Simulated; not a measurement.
# Where Sc_Ga puts its levels in the gap of GaN (P6_3mc)

Charge states of Sc_Ga in GaN (P6_3mc), set against the band edges. Model: a cell of 72 host atoms with 1 Ga taken out and 1 Sc put in.

Program: an electronic-structure code. Level of theory: place-levels on r2SCAN runs: charge-transition levels and formation energies with image-charge correction and potential alignment at the atomic sites; PAW set soft_1. Results are calculated unless marked as measured.

**Measured values to reproduce.**

“On the origin of Blue Luminescence in Mg doped GaN” (2017, arxiv:1708.04036) quotes from earlier work for GaN, wurtzite (literature experimental value, sample not described, 2 K): band gap (band gap at 2 K) 3.51 eV [Literature value quoted for comparison without method or sample details; may be an …].

This is a report of a sequence of runs, with most program output left out.

### 1. The starting structure

The cell holds 72 atoms: 35 Ga, 36 N and 1 Sc. Cell: a = 9.550 Å, b = 9.550 Å, c = 10.368 Å, α = 90.0°, β = 90.0°, γ = 120.0°. It derives from GaN (space group P6_3mc). Nearest the centre at fractional (0.444, 0.556, 0.500): Sc34 at 0.00 Å, N11 at 1.95 Å, N43 at 1.95 Å, N35 at 1.95 Å, N40 at 1.95 Å, Ga9 at 3.18 Å, Ga13 at 3.18 Å, Ga41 at 3.18 Å.

Structure file:

Known beforehand: the electronic dielectric constant, (5.83, 5.83, 6.02), and the static one, (10.10, 10.10, 11.19), computed on the host (DFPT, PBEsol, on the r2SCAN cell), and a cell off the functional's own equilibrium shifts the ionic part.

The cell's shortest repeat is 9.5 Å.

### 2. The runs of each charge state

Levels follow from differences of total energies between charge states, each relaxed by itself.

Each atom starts 0.05 Å or so off its site in a random direction: a symmetric start keeps its symmetry, and would miss off-centre moves and Jahn–Teller distortions. Forces are taken at one point at (¼, ¼, ¼). The cell holds 1 electron more than the neutral one, with a uniform background that keeps it neutral on the whole. The electron count is odd, so at least one spin is unpaired; this run locks the moment at 1 μB.

The sampling was tested on the host first: at the k-points planned (1x1x1 shifted 0.25 0.25 0.25) its energy lies -0.023 eV an atom from the dense-mesh value, a large miss, so this sampling is coarse for the host.

One state's input; the others differ in charge, spin, start and seed, and in occupations where the table says so.

qm1_M1.relax/input.yaml reads:

```yaml
crystal:
  lattice:
    - [9.54981763, 0.0, 0.0]
    - [-4.77490882, 8.27038467, 0.0]
    - [0.0, 0.0, 10.36766323]
  atoms:
    - { symbol: Ga, position: [0.22222222, 0.11111111, 0.24955312] }
    - { symbol: Ga, position: [0.11111111, 0.22222222, 0.49955312] }
    - { symbol: "N", position: [0.22222222, 0.11111111, 0.43794688] }
    - { symbol: "N", position: [0.11111111, 0.22222222, 0.18794688] }
    - { symbol: Ga, position: [0.22222222, 0.11111111, 0.74955312] }
    - { symbol: Ga, position: [0.11111111, 0.22222222, 0.99955312] }
    - { symbol: "N", position: [0.22222222, 0.11111111, 0.93794688] }
    - { symbol: "N", position: [0.11111111, 0.22222222, 0.68794688] }
    - { symbol: Ga, position: [0.22222222, 0.44444444, 0.24955312] }
    - { symbol: Ga, position: [0.11111111, 0.55555556, 0.49955312] }
    - { symbol: "N", position: [0.22222222, 0.44444444, 0.43794688] }
    - { symbol: "N", position: [0.11111111, 0.55555556, 0.18794688] }
    - { symbol: Ga, position: [0.22222222, 0.44444444, 0.74955312] }
    - { symbol: Ga, position: [0.11111111, 0.55555556, 0.99955312] }
    - { symbol: "N", position: [0.22222222, 0.44444444, 0.93794688] }
    - { symbol: "N", position: [0.11111111, 0.55555556, 0.68794688] }
    - { symbol: Ga, position: [0.22222222, 0.77777778, 0.24955312] }
    - { symbol: Ga, position: [0.11111111, 0.88888889, 0.49955312] }
    - { symbol: "N", position: [0.22222222, 0.77777778, 0.43794688] }
    - { symbol: "N", position: [0.11111111, 0.88888889, 0.18794688] }
    - { symbol: Ga, position: [0.22222222, 0.77777778, 0.74955312] }
    - { symbol: Ga, position: [0.11111111, 0.88888889, 0.99955312] }
    - { symbol: "N", position: [0.22222222, 0.77777778, 0.93794688] }
    - { symbol: "N", position: [0.11111111, 0.88888889, 0.68794688] }
    - { symbol: Ga, position: [0.55555556, 0.11111111, 0.24955312] }
    - { symbol: Ga, position: [0.44444444, 0.22222222, 0.49955312] }
    - { symbol: "N", position: [0.55555556, 0.11111111, 0.43794688] }
    - { symbol: "N", position: [0.44444444, 0.22222222, 0.18794688] }
    - { symbol: Ga, position: [0.55555556, 0.11111111, 0.74955312] }
    - { symbol: Ga, position: [0.44444444, 0.22222222, 0.99955312] }
    - { symbol: "N", position: [0.55555556, 0.11111111, 0.93794688] }
    - { symbol: "N", position: [0.44444444, 0.22222222, 0.68794688] }
    - { symbol: Ga, position: [0.55555556, 0.44444444, 0.24955312] }
    - { symbol: Sc, position: [0.44444444, 0.55555556, 0.49955312], spin: 1.0 }
    - { symbol: "N", position: [0.55555556, 0.44444444, 0.43794688] }
    - { symbol: "N", position: [0.44444444, 0.55555556, 0.18794688] }
    - { symbol: Ga, position: [0.55555556, 0.44444444, 0.74955312] }
    - { symbol: Ga, position: [0.44444444, 0.55555556, 0.99955312] }
    - { symbol: "N", position: [0.55555556, 0.44444444, 0.93794688] }
    - { symbol: "N", position: [0.44444444, 0.55555556, 0.68794688] }
    - { symbol: Ga, position: [0.55555556, 0.77777778, 0.24955312] }
    - { symbol: Ga, position: [0.44444444, 0.88888889, 0.49955312] }
    - { symbol: "N", position: [0.55555556, 0.77777778, 0.43794688] }
    - { symbol: "N", position: [0.44444444, 0.88888889, 0.18794688] }
    - { symbol: Ga, position: [0.55555556, 0.77777778, 0.74955312] }
    - { symbol: Ga, position: [0.44444444, 0.88888889, 0.99955312] }
    - { symbol: "N", position: [0.55555556, 0.77777778, 0.93794688] }
    - { symbol: "N", position: [0.44444444, 0.88888889, 0.68794688] }
    - { symbol: Ga, position: [0.88888889, 0.11111111, 0.24955312] }
    - { symbol: Ga, position: [0.77777778, 0.22222222, 0.49955312] }
    - { symbol: "N", position: [0.88888889, 0.11111111, 0.43794688] }
    - { symbol: "N", position: [0.77777778, 0.22222222, 0.18794688] }
    - { symbol: Ga, position: [0.88888889, 0.11111111, 0.74955312] }
    - { symbol: Ga, position: [0.77777778, 0.22222222, 0.99955312] }
    - { symbol: "N", position: [0.88888889, 0.11111111, 0.93794688] }
    - { symbol: "N", position: [0.77777778, 0.22222222, 0.68794688] }
    - { symbol: Ga, position: [0.88888889, 0.44444444, 0.24955312] }
    - { symbol: Ga, position: [0.77777778, 0.55555556, 0.49955312] }
    - { symbol: "N", position: [0.88888889, 0.44444444, 0.43794688] }
    - { symbol: "N", position: [0.77777778, 0.55555556, 0.18794688] }
    - { symbol: Ga, position: [0.88888889, 0.44444444, 0.74955312] }
    - { symbol: Ga, position: [0.77777778, 0.55555556, 0.99955312] }
    - { symbol: "N", position: [0.88888889, 0.44444444, 0.93794688] }
    - { symbol: "N", position: [0.77777778, 0.55555556, 0.68794688] }
    - { symbol: Ga, position: [0.88888889, 0.77777778, 0.24955312] }
    - { symbol: Ga, position: [0.77777778, 0.88888889, 0.49955312] }
    - { symbol: "N", position: [0.88888889, 0.77777778, 0.43794688] }
    - { symbol: "N", position: [0.77777778, 0.88888889, 0.18794688] }
    - { symbol: Ga, position: [0.88888889, 0.77777778, 0.74955312] }
    - { symbol: Ga, position: [0.77777778, 0.88888889, 0.99955312] }
    - { symbol: "N", position: [0.88888889, 0.77777778, 0.93794688] }
    - { symbol: "N", position: [0.77777778, 0.88888889, 0.68794688] }
  host:
    repeats: [3, 3, 2]
    atoms:
      - { symbol: Ga, position: [0.66666667, 0.33333333, 0.49910624] }
      - { symbol: Ga, position: [0.33333333, 0.66666667, 0.99910624] }
      - { symbol: "N", position: [0.66666667, 0.33333333, 0.87589376] }
      - { symbol: "N", position: [0.33333333, 0.66666667, 0.37589376] }
total_charge: -1
basis:
  ecutwfc: 500
  xc_grid: 2
hamiltonian:
  xc: r2scan
  pseudopotentials: { kind: paw, paw: { folder: soft_1 } }
kpoints:
  mp_grid: { grid: [1, 1, 1], shift: [0.25, 0.25, 0.25] }
magnetization:
  spin_polarized: true
  initial_magnetization: 1
  spin_locking: { lock_magnetization: hard }
scf:
  occupations: { method: fixed }
  max_iter: 80
output:
  forces: true
  charged_corrections:
    epsilon: [5.83, 5.83, 6.02]
    static_epsilon: [10.1, 10.1, 11.19]
    defect_position: [0.444444, 0.555556, 0.499553]
relax:
  f_tol: 0.02
  max_steps: 80
  random_displacement: { amplitude: 0.05, seed: 3689 }
checkpoint:
  write: "../qm1_M1.relax.run"
  compress: false
  write_wavefunctions: true
  write_every: 100000
```

Started as:

```bash
$ dft run input.yaml --threads 4 --pin off --max-ram 15073MiB --backend cpu --events-out ev --progress --plain --runs-dir out
```

The relaxed structure is kept and the sampling changed to a 2×2×2 shifted mesh.

The run of this state that the levels use, under r2SCAN:

qm1_M1.point/input.yaml reads:

```yaml
crystal:
  checkpoint: "../qm1_M1.relax.run"
  host: checkpoint
total_charge: -1
basis:
  ecutwfc: 500
  xc_grid: 2
hamiltonian:
  xc: r2scan
  pseudopotentials: { kind: paw, paw: { folder: soft_1 } }
kpoints:
  mp_grid: { grid: [2, 2, 2], shift: [0.5, 0.5, 0.5] }
magnetization:
  spin_polarized: true
  initial_magnetization: 1
  spin_locking: { lock_magnetization: hard }
scf:
  occupations: { method: fermi_dirac, width: 0.01 }
  max_iter: 80
output:
  forces: true
  eigenvalues: true
  charged_corrections:
    epsilon: [5.83, 5.83, 6.02]
    static_epsilon: [10.1, 10.1, 11.19]
    defect_position: [0.444444, 0.555556, 0.499553]
  eigenstates: { localisation: true }
  populations: true
  efg: {}
  band_densities: [{ bands: [v1, v1] }, { bands: [c1, c1] }]
  write_density: true
  write_potential: true
  volumetric_format: npy
checkpoint:
  read: "../qm1_M1.relax.run"
  write: "../qm1_M1.point.run"
  compress: false
  write_wavefunctions: false
  write_every: 100000
```

Relaxations under r2SCAN at one point at (¼, ¼, ¼); times on 4 threads of Arm Neoverse V1, shared host:

| charge | moment (μB) | occupations | outcome | steps | largest displacement against the far atoms (Å) | time |
| --- | --- | --- | --- | --- | --- | --- |
| −1 | 1 | fixed | converged | 5 | 0.11 | 8.2 min |
| 0 | 0 | fixed | converged | 7 | 0.11 | 4.3 min |

Single points under r2SCAN at a 2×2×2 shifted mesh; times on 4 threads of Arm Neoverse V1, shared host:

| charge | moment (μB) | occupations | outcome | time |
| --- | --- | --- | --- | --- |
| −1 | 1 | fermi-dirac | converged | 8.3 min |
| 0 | 0 | fermi-dirac | converged | 3.5 min |

Distances (Å) from Sc34 to the nearest atoms after relaxation with r2SCAN:

| charge | moment (μB) | 1. | 2. | 3. | 4. | 5. | 6. |
| --- | --- | --- | --- | --- | --- | --- | --- |
| −1 | 1 | N 2.05 | N 2.05 | N 2.05 | N 2.06 | N 3.17 | Ga 3.18 |
| 0 | 0 | N 2.04 | N 2.05 | N 2.05 | N 2.07 | N 3.18 | Ga 3.19 |

### 3. place-levels, r2SCAN

A charged cell interacts with its images and the background, and its potential has another zero than the host's. place-levels removes the first by a point-charge model, screened by the static dielectric constant since the ions have relaxed around the charge, and the second by comparing potentials at atoms far from the defect.

The host is a run of the defect-free crystal in the same cutoffs, grids and k-points, so that basis and sampling errors cancel in part in the differences. The host is run in a cell of 4 atoms on a matching mesh. Its band edges are searched through the zone by a band path, so the gap is smaller than, or equal to, that on the mesh. Chemical potentials are energies per atom of Ga (alpha-Ga (Cmce)) and Sc (hcp), run with the same functional and cutoff.

levels.point.yaml reads:

```yaml
host:
  run: host.point.run
states: [qm1_M1.point.run, q0.point.run]
geometry_from:
  qm1_M1.point.run: qm1_M1.relax.run
  q0.point.run: q0.relax.run
  host.point.run: host.relax.run
chemical_potentials:
  Ga:
    energy: -3790.270342
    dataset: <sha256 of the dataset>
  Sc:
    energy: -2140.560492
    dataset: <sha256 of the dataset>
epsilon: [5.83, 5.83, 6.02]
static_epsilon: [10.1, 10.1, 11.19]
vertical:
  - { from: qm1_M1.point.run, to: qm1_M1.point_neutral.run }
```

Started as:

```bash
$ dft place-levels levels.point.yaml -- --threads 4 --pin off --max-ram 15073MiB
```

Elapsed: 0.22 s, on 4 threads of Arm Neoverse V1, shared host.

Levels between the charges placed, in eV above the valence top:

|  | gap (eV) | (0/−1) |
| --- | --- | --- |
| r2SCAN | 2.35 | 2.37 |

Corrections by state:

| charge | moment (μB) | image terms and alignment (eV) | band filling (eV) | ε used | over the lowest of its charge, as the program ranks them, band filling apart (eV) |
| --- | --- | --- | --- | --- | --- |
| 0 | 0.0 | 0.000 | - | - | 0.000 |
| −1 | 1.0 | 0.055 | -1.299 | principal values (10.10, 10.10, 11.19) | 0.000 |

The charged structures listed were also run neutral, and place-levels reads from each pair, by the potential or the spins, how wide the charge is by which they differ; that can be the carrier of either run.

| charge | rms radius (Å) | spread where it is widest against the cell (Å) | wide from (Å) | reading |
| --- | --- | --- | --- | --- |
| −1 | 6.6 | 4.36 | 1.80 | wide |

The neutral runs of these pairs need not share the spin of the lowest neutral state, and very wide values only mean spread over the cell.

From the program's caveats on the states, each cut to its opening words:

- charge −1 (1 μB): it parts from the run at its places by a charge that spreads by about 4.4 Å along one vector (1.8 Å or more is wide), by its potential at epsilon [5.83, 5.83, [...]
- charge −1 (1 μB): a band-filling correction moves a carrier to the host's band edge, which changes its energy by -1.299 eV
- charge −1 (1 μB): its moments are held at its close (magnetization.spin_locking), by a field of 0.282 eV a Bohr magneton, and its energy and levels are of the state that this [...]
- charge −1 (1 μB): flagged: stability check not made

Formation energies (eV), elemental references (Δμ(Ga) = 0.00 eV, Δμ(Sc) = 0.00 eV):

| charge | Fermi level at the valence top | at the conduction bottom |
| --- | --- | --- |
| 0 | -1.95 | -1.95 |
| −1 | 0.42 | -1.93 |

### 4. The same at the relaxations' own k-points

The relaxations' own energies give the levels at their sampling, for comparison.

levels.relax_mesh.yaml reads:

```yaml
host:
  run: host.relax.run
states: [qm1_M1.relax.run, q0.relax.run]
chemical_potentials:
  Ga:
    energy: -3790.270342
    dataset: <sha256 of the dataset>
  Sc:
    energy: -2140.560492
    dataset: <sha256 of the dataset>
```

Started as:

```bash
$ dft place-levels levels.relax_mesh.yaml -- --threads 4 --pin off --max-ram 15073MiB
```

Wall time 0.08 s (4 threads).

Levels between neighbouring charges, in eV above the valence top:

|  | gap (eV) | (0/−1) |
| --- | --- | --- |
| one point at (¼, ¼, ¼) | 2.36 | 2.38 |
| a 2×2×2 shifted mesh | 2.35 | 2.37 |

Going from one point at (¼, ¼, ¼) to a 2×2×2 shifted mesh moves formation energies against the elements by up to 0.13 eV; band-filling terms, which differ between samplings, are in these energies.

### 5. Summary of results

- gap of the host: 2.35 eV (r2SCAN)
- level (0/minus 1): 2.37 eV above the valence top, past the conduction bottom (3.67 eV above the valence top without the band-filling term)
- lowest of the charges placed, just above the valence top (0.02 eV): 0
- lowest of the charges placed, just below the conduction bottom (0.02 eV): 0
- lowest formation energy at mid-gap of the charges run, elemental references: -1.95 eV

What this shows: Of the charges placed (−1 and 0), 0 is the lowest from 0.02 eV above the valence top to 0.02 eV below the conduction bottom, a gap of 2.35 eV. Charges above 0 were not placed, so these runs say nothing of levels that involve them. States placed: 0 at 0 μB; −1 at 1 μB. Other spin states or structures, where not listed, weren't placed. The program finds carriers beyond a band edge of the host and adds a band-filling term at charge −1 (-1.30 eV); steps to such a charge show no bound level, and a defect level inside a band would be read the same way. Sc is taken at its element; compounds, which aren't counted here, bound the chemical potentials and would shift these formation energies. The lowest formation energy (elemental references) is negative across the gap, so the defect would form by itself: these chemical potentials lie beyond what competing compounds allow, or the host is unstable against it. Going from one point at (¼, ¼, ¼) to a 2×2×2 shifted mesh moves formation energies against the elements by up to 0.13 eV; band-filling terms, which differ between samplings, are in these energies. Keep in mind: r2SCAN makes the gap too small and tends to spread out bound carriers; where a gas molecule sets a chemical potential or the host's formation energy, its binding is uncorrected; force components of up to 0.11 eV/Å remain in a run at the final settings.

Comparison with the measured values:

```
                             quantity  measured           r2SCAN
band gap (least gap of the host) (eV)      3.51  2.35 (-1.16 eV)
```

Measured values from arxiv:1708.04036 (2017).

Verdict: The band gap is off by -1.16 eV: a clear miss. Local and semilocal functionals usually give gaps below the measured ones. Zero-point and thermal motion shift the measured gap.

[Logs are printed without paths, hosts, clocks, repeated set-up lines and the standing remarks that a program may print on its own settings, such as how far it seeks lower states.]

[Hosts, paths, dates, database ids (printed as entryN), source tags and the programs' standing remarks are cut or masked in the printed files.]

[Where a table of states has a column of steps, it counts the stored structures, which are thinned; the runs took as many ionic steps or more.]

[A defect's name tells the site on which it was built; relaxed atoms can leave that site.]

[For some hosts the program warned that the k-mesh of the response run may be too coarse for force constants and the static dielectric constant; such warnings are not shown here.]
